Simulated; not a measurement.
# Cs_Al (+1) in a 54-atom cell of AlN (F-43m), part 2 of 2

How does the lattice of AlN (F-43m) respond to Cs_Al at charge +1, and which states lie at the filling edge? The model is a cell of 54 host atoms with 1 Al taken out and 1 Cs put in.

Plane-wave PAW DFT, r2SCAN; relaxation and single points of a defect supercell at fixed charge in a uniform background.

So far: Starting point; Relaxation, r2SCAN.

## Step 3: Single point

Level of this step: plane-wave PAW DFT, r2SCAN; single point of a charged defect supercell on the structure relaxed with r2SCAN; PAW set soft_1.

The relaxed structure is kept and the sampling changed to a 2×2×2 shifted mesh. This run also reports how far each state near the gap is spread, and the spin density at the nuclei.

The sampling is now a 2×2×2 shifted mesh.

The input, qp1_M1.point/input.yaml:

```yaml
crystal:
  checkpoint: "../qp1_M1.relax.run"
  host: checkpoint
total_charge: 1
basis:
  ecutwfc: 500
  xc_grid: 2
hamiltonian:
  xc: r2scan
  pseudopotentials: { kind: paw, paw: { folder: soft_1 } }
kpoints:
  mp_grid: { grid: [2, 2, 2], shift: [0.5, 0.5, 0.5] }
magnetization:
  spin_polarized: true
  initial_magnetization: 1
  spin_locking: { lock_magnetization: hard }
scf:
  occupations: { method: fermi_dirac, width: 0.01 }
  max_iter: 60
output:
  forces: true
  eigenvalues: true
  charged_corrections:
    epsilon: 4.64
    static_epsilon: 8.51
    defect_position: [0.333333, 0.666667, 0.666667]
  eigenstates: { localisation: true }
  populations: true
  efg: {}
checkpoint:
  read: "../qp1_M1.relax.run"
  write: "../qp1_M1.point.run"
  compress: false
  write_wavefunctions: false
  write_every: 100000
```

Launch:

```sh
$ dft run input.yaml --threads 4 --pin off --max-ram 7536MiB --backend cpu --events-out ev --progress --plain --runs-dir out
```

Numbers of over 12 decimals in the logs are rounded to 6 here.

Output:

```text
[...]
crystal.checkpoint: the structure is that of <dir>, a `relax` run, at its step 17: its result, under r2scan at a charge of 1 e; 54 atoms read, 0 with a starting moment; crystal.structure_sha256 for this input is
Cs: output.efg is read without spin–orbit coupling, which moves field gradients at and beside such atoms by some per cent and up to a factor of two; PAW files take it under magnetization.noncollinear and magnetization.spin_orbit
[...]
Crystal: 54 atoms, lattice volume = 563.102 Å³
Basis set: ecut = 500 eV, 14331 PW (Γ), exchange–correlation on 144×144×144 points (8 copies of the dense FFT grid, shifted against one another)
Bands: 165, of which v1, the nominal top of the filled ones, is band 111 counted from 1 (110 counted from 0)
Symmetry: 1 space group operations
[...]
k-points: 4 of 8 (time reversal used)
[...]
Stability of the state it starts from, as read at its close in the collinear treatment: not read, because the mixer in use, unlike msr1, does not test its closes by its own steps (another_mixer); its run was given moments
Starting moments: Σ|m| = 1 μB on 54 of 54 sites; this step starts from the density that it was given
[...]
SCF iter  31: F=—  HF=-30209.157425 eV  |F-HF|=—  |Δ(HF+E_count)|=   1.31e-4  Δρ=2.64e-5 (↑2.64e-5 ↓2.53e-5)  dr2=1.49e-6  dr2_τ=2.67e-7  dr2_m=2.96e-6  M=1.000 μB ∫|m|=1.511 μB  ethr=1.00e-12  ⟨swp⟩=8.2  Hψ=9410  notcnv=0
[...]
iteration 31: the SCF's residuals had fallen too slowly under its mixing. It goes on by minimising its free energy, and can end on another state than longer mixing would; [...]
SCF iter  32: F=—  HF=-30209.157509 eV  |F-HF|=—  |Δ(HF+E_count)|=   8.36e-5  Δρ=2.83e-5 (↑2.83e-5 ↓2.83e-5)  dr2=9.09e-7  dr2_τ=2.44e-7  dr2_m=4.02e-6  M=1.000 μB ∫|m|=1.531 μB  ethr=1.00e-12  ⟨swp⟩=4.9  Hψ=10065  notcnv=0
[...]
SCF iter  36: F=-30209.157581 eV  HF=-30209.157581 eV  |F-HF|=2.08e-9  |Δ(HF+E_count)|=  7.28e-12  Δρ=3.59e-7 (↑3.18e-7 ↓3.59e-7)  dr2=2.70e-9  dr2_τ=5.30e-11  dr2_m=1.81e-10  M=1.000 μB ∫|m|=1.579 μB  ethr=1.00e-12  ⟨swp⟩=1.0  Hψ=3558  notcnv=0
SCF 1 converged in 36 iterations: F = -30209.157581 eV  dr2 = 2.70e-9
[...]
at 7 of the mixer's solves, the last at iteration 19, it left a direction of its history that read negative out of its fit and stepped the other way along it
SCF converged after 36 iterations
Stability not told: the SCF's own minimisation came to no verdict on its close, and a probe of this close did not settle it; the lowest value that the minimisation read is 1.6e-1 (residual 1.7e-2): no lower mode is shown, and none is ruled out
Magnetization: 1.0000 μB (111.0000 up, 110.0000 down)
Absolute magnetization: 1.5801 μB (∫|ρ↑−ρ↓|, with the PAW one-centre terms)
[...]
Per-site moments (μB) at R_I (Å): [(3.976574113647251e-6, 0.780331), (-0.000113175, 0.778426), (-1.7198050233762604e-6, 0.779501), [... 51 left out ...]
Free energy (F): -30209.157581 eV
[...]
Internal energy: -30209.157581 eV  (E = F + TS)
E sigma→0 (E₀):  -30209.157581 eV
Fermi energy:    8.666887 (↑ 8.942026, ↓ 8.666887) eV
[...]
--- Forces (eV/Å), atoms counted from 1 ---
  atom   1  Al     0.05904227     0.06203293     0.06243409
  atom   2  N     -0.03598276    -0.07045549    -0.07268673
  [... 2 atoms left out ...]
  atom   5  Al     0.06559094     0.00562409     0.20592258
  [... 7 atoms left out ...]
  atom  13  Al     0.05548401     0.20911222     0.01204081
  [... 3 atoms left out ...]
  atom  17  Al    -0.06351373    -0.01880192    -0.02164567
  atom  18  N      0.00574509    -0.05515585    -0.07349469
  [... 4 atoms left out ...]
  atom  23  Al    -0.00892473     0.10821441     0.02573321
  [... 6 atoms left out ...]
  atom  30  N     -0.45191955    -0.40206440     0.46121128
  atom  31  Al    -0.01365223     0.02051623     0.09685208
  [... 2 atoms left out ...]
  atom  34  N     -0.44132690     0.47925814    -0.37833348
  atom  35  Cs     0.40823551    -0.00971013    -0.00047170
  atom  36  N     -0.08535101    -0.10771934    -0.08715079
  [... 18 atoms left out ...]
  max |Σ_I F_I| component: 1.11e-2 eV/Å
--- PAW observables at the nuclei: V_zz in 10²¹ V/m², potentials from the cell's mean, atoms counted from 1 ---
  [... 8 lines on atoms farther from the defect left out ...]
  atom   5  Al V_zz =    -1.636685   η = 0.6897   by run symmetry: allowed
            electrostatic potential = -1232.053931 V   contact ρ = 10108.210222 e/Å³   contact ρ_s (e/Å³): all electrons -0.029288, valence -0.028368
  [... 14 lines on atoms farther from the defect left out ...]
  atom  13  Al V_zz =    -1.616096   η = 0.7064   by run symmetry: allowed
[...]
atom  17  Al V_zz =    -1.283866   η = 0.7794   by run symmetry: allowed
[...]
atom  18  N  V_zz =    -1.671344   η = 0.1413   by run symmetry: allowed
[...]
atom  23  Al V_zz =    +1.302462   η = 0.7718   by run symmetry: allowed
[...]
atom  30  N  V_zz =    +7.615093   η = 0.1381   by run symmetry: allowed
[...]
atom  31  Al V_zz =    +1.291710   η = 0.7781   by run symmetry: allowed
[...]
atom  34  N  V_zz =    +7.457021   η = 0.1400   by run symmetry: allowed
[...]
atom  35  Cs V_zz =   +93.967102   η = 0.2218   by run symmetry: allowed
[...]
atom  36  N  V_zz =    +7.307453   η = 0.0591   by run symmetry: allowed
[...]
--- Charged-cell corrections in eV (Makov–Payne, q = +1.000 e, ε = 4.640 of the electrons, 8.510 with the ions) ---
[...]
E_corr1          = +0.542727  (monopole, q²α_M/2εL)
  F Makov-Payne    = n/a  (the rows are of the electrons' constant alone; dft place-levels tells what screens the charge)
[...]
--- Band table (eV; the first three rows and the last of 8) ---
[...]
[... further k-points left out ...]
--- Löwdin populations: 54 sites ---
  site symbol       q [e]    m [muB]
     0     Al      1.8748     0.0001
     1      N      6.0367    -0.0001
  [... 2 atoms left out ...]
     4     Al      1.8975    -0.0027
  [... 7 atoms left out ...]
    12     Al      1.8976    -0.0023
  [... 3 atoms left out ...]
    16     Al      1.9096    -0.0029
    17      N      6.1212     0.0900
  [... 4 atoms left out ...]
    22     Al      1.8908    -0.0184
  [... 6 atoms left out ...]
    29      N      5.9341    -0.1973
    30     Al      1.8908    -0.0176
  [... 2 atoms left out ...]
    33      N      5.9375     0.2145
    34     Cs      7.2262     0.0729
    35      N      5.8468     0.7205
  [... 18 atoms left out ...]
  spilling = 0.008830 (of n_electrons = 221.000000)
```

Elapsed: 16 min, on 4 threads of Arm Neoverse V1, shared host; peak memory 3.9 GiB; 63 min of CPU time.

Under r2SCAN at a 2×2×2 shifted mesh the largest force component on this structure is 0.48 eV/Å, so it isn't at rest in these settings.

From eigenstates.tsv, first k-point; energies on the run's zero. The participation number counts the atoms that a state is spread over, of 54; bands count from 0.

```csv
spin,band,energy (eV),occupation,participation,largest share on,share
down,104,6.831,1.00,22.9,N20,0.12
down,105,6.866,1.00,25.2,N18,0.11
down,106,6.904,1.00,25.8,N30,0.09
down,107,7.021,1.00,30.6,N30,0.06
down,108,7.060,1.00,25.6,N18,0.08
down,109,8.161,1.00,3.0,N18,0.56
down,110,8.888,0.00,2.9,N36,0.57
down,111,9.870,0.00,4.6,N34,0.33
down,112,12.231,0.00,43.7,Al25,0.04
down,113,12.328,0.00,46.0,Al27,0.04
down,114,12.351,0.00,46.3,Al9,0.04
up,105,6.811,1.00,25.4,N20,0.10
up,106,6.838,1.00,22.2,N18,0.14
up,107,6.959,1.00,28.7,N2,0.07
up,108,7.045,1.00,24.8,N18,0.08
up,109,7.110,1.00,11.7,N36,0.18
up,110,8.009,1.00,2.8,N18,0.58
up,111,9.843,0.00,4.6,N30,0.33
up,112,12.216,0.00,44.4,Al25,0.04
up,113,12.325,0.00,46.3,Al27,0.04
up,114,12.335,0.00,46.3,Al9,0.04
up,115,12.500,0.00,50.9,N2,0.03
```

Under r2SCAN at the first k-point of a 2×2×2 shifted mesh, the highest filled state is spin down, spread over 3 of 54 atoms, and the lowest empty one, 0.73 eV above it, is spin down, spread over 3 of 54 atoms.

Valence electrons by atom (Löwdin), nearest atoms first, with the excess over far atoms of the same element, which can also hold differences between inequivalent host sites (the log counts sites from 0):

```csv
atom,distance from the centre (Å),electrons,excess
Cs35,0.51,7.226,-
N18,2.11,6.121,0.080
N36,2.24,5.847,-0.194
N34,2.37,5.938,-0.104
N30,2.38,5.934,-0.107
Al5,3.09,1.898,0.027
Al13,3.09,1.898,0.027
Al17,3.10,1.910,0.039
```

The largest moments in the atoms' spheres: N36 0.50, N34 0.15, N30 -0.14, N18 0.06, Cs35 0.05, N54 0.04 μB.

Contact couplings A = (2/3) μ0 ge μB gN μN ρs / (2S h), for each element's most abundant magnetic isotope:

```csv
atom,isotope,distance from the centre (Å),contact spin density (e/Å³),A (MHz)
Cs35,133Cs,0.51,5.33,466.6
N36,14N,2.24,0.688,32.9
Al23,27Al,3.14,-0.152,-26.3
Al53,27Al,3.17,-0.142,-24.6
Al31,27Al,3.14,-0.141,-24.4
Al29,27Al,3.20,0.0665,11.5
Al25,27Al,3.23,0.0594,10.3
Al21,27Al,3.22,-0.0541,-9.3
N34,14N,2.37,0.194,9.3
N30,14N,2.38,-0.175,-8.4
```

From the caveats of place-levels on the r2SCAN run of this state at a 2×2×2 shifted mesh, each cut to its opening words:

- charge +1 (1 μB): its alignment with the host at atomic sites is doubtful: the mean over the far sites moves by +0.1466 eV from their farther parts to their nearer, more than [...]
- charge +1 (1 μB): the host's ions (past the first shell or, of a walk that freed a part, those that it held) aren't shown at rest: they stand up to 0.165 Å off their sites, 2.98 [...]
- charge +1 (1 μB): flagged: stability check not made

## Step 4: What came out

```
charge                                                                 : +1
total moment                                                           : 1.00 μB, locked in the input
energy over the lowest state of this charge, uncorrected               : 0.29 eV
energy gained in the first finished relaxation of this state as set up : 9.52 eV, from the randomly displaced start
largest displacement from the ideal sites                              : 0.52 Å
neighbours of Cs35                                                     : N 2.15, N 2.15, N 2.49, N 2.51, Al 2.85, Al 2.85 Å
correction by place-levels, image charge and alignment (r2SCAN)        : 0.73 eV
move of Cs35 off its site                                              : 0.52 Å
highest filled state at the first k-point                              : spin down, spread over 3 of 54 atoms
lowest empty state at the first k-point                                : 0.73 eV above it, spin down, spread over 3 of 54 atoms
largest moment in an atom's sphere                                     : 0.50 μB on N36
```

What this shows: At charge +1 the cell relaxes by 9.52 eV from its start (a figure that depends in part on that start) in its first finished relaxation; after the last one (r2SCAN) atoms stand up to 0.52 Å from the ideal sites; at the first k-point the highest filled state is spread over 3 of 54 atoms and the lowest empty one lies 0.73 eV above it. place-levels (r2SCAN) holds charge +1 at 3 μB (lowest) and 1 μB (0.30 eV over the lowest), and puts (+1/0) at 1.50 eV above the valence top, with a gap of 3.92 eV. Another run of this charge, with another spin or start, lies 0.29 eV lower under r2SCAN at a 2×2×2 shifted mesh, so this is not the ground state. The energy fell by 9.524 eV from the randomly displaced start; against the sites as typed, Cs35 ends farthest off, by 0.52 Å, once the mean shift is taken out. Keep in mind: r2SCAN makes the gap too small and tends to spread out bound carriers; spin–orbit coupling, which can matter with heavy atoms, is left out; force components of up to 0.48 eV/Å remain in a run at the final settings.

[Logs are printed without paths, hosts, clocks, repeated set-up lines and the standing remarks that a program may print on its own settings, such as how far it seeks lower states.]

[Hosts, paths, dates, database ids (printed as entryN), source tags and the programs' standing remarks are cut or masked in the printed files.]

[A defect's name tells the site on which it was built; relaxed atoms can leave that site.]

[For some hosts the program warned that the k-mesh of the response run may be too coarse for force constants and the static dielectric constant; such warnings are not shown here.]
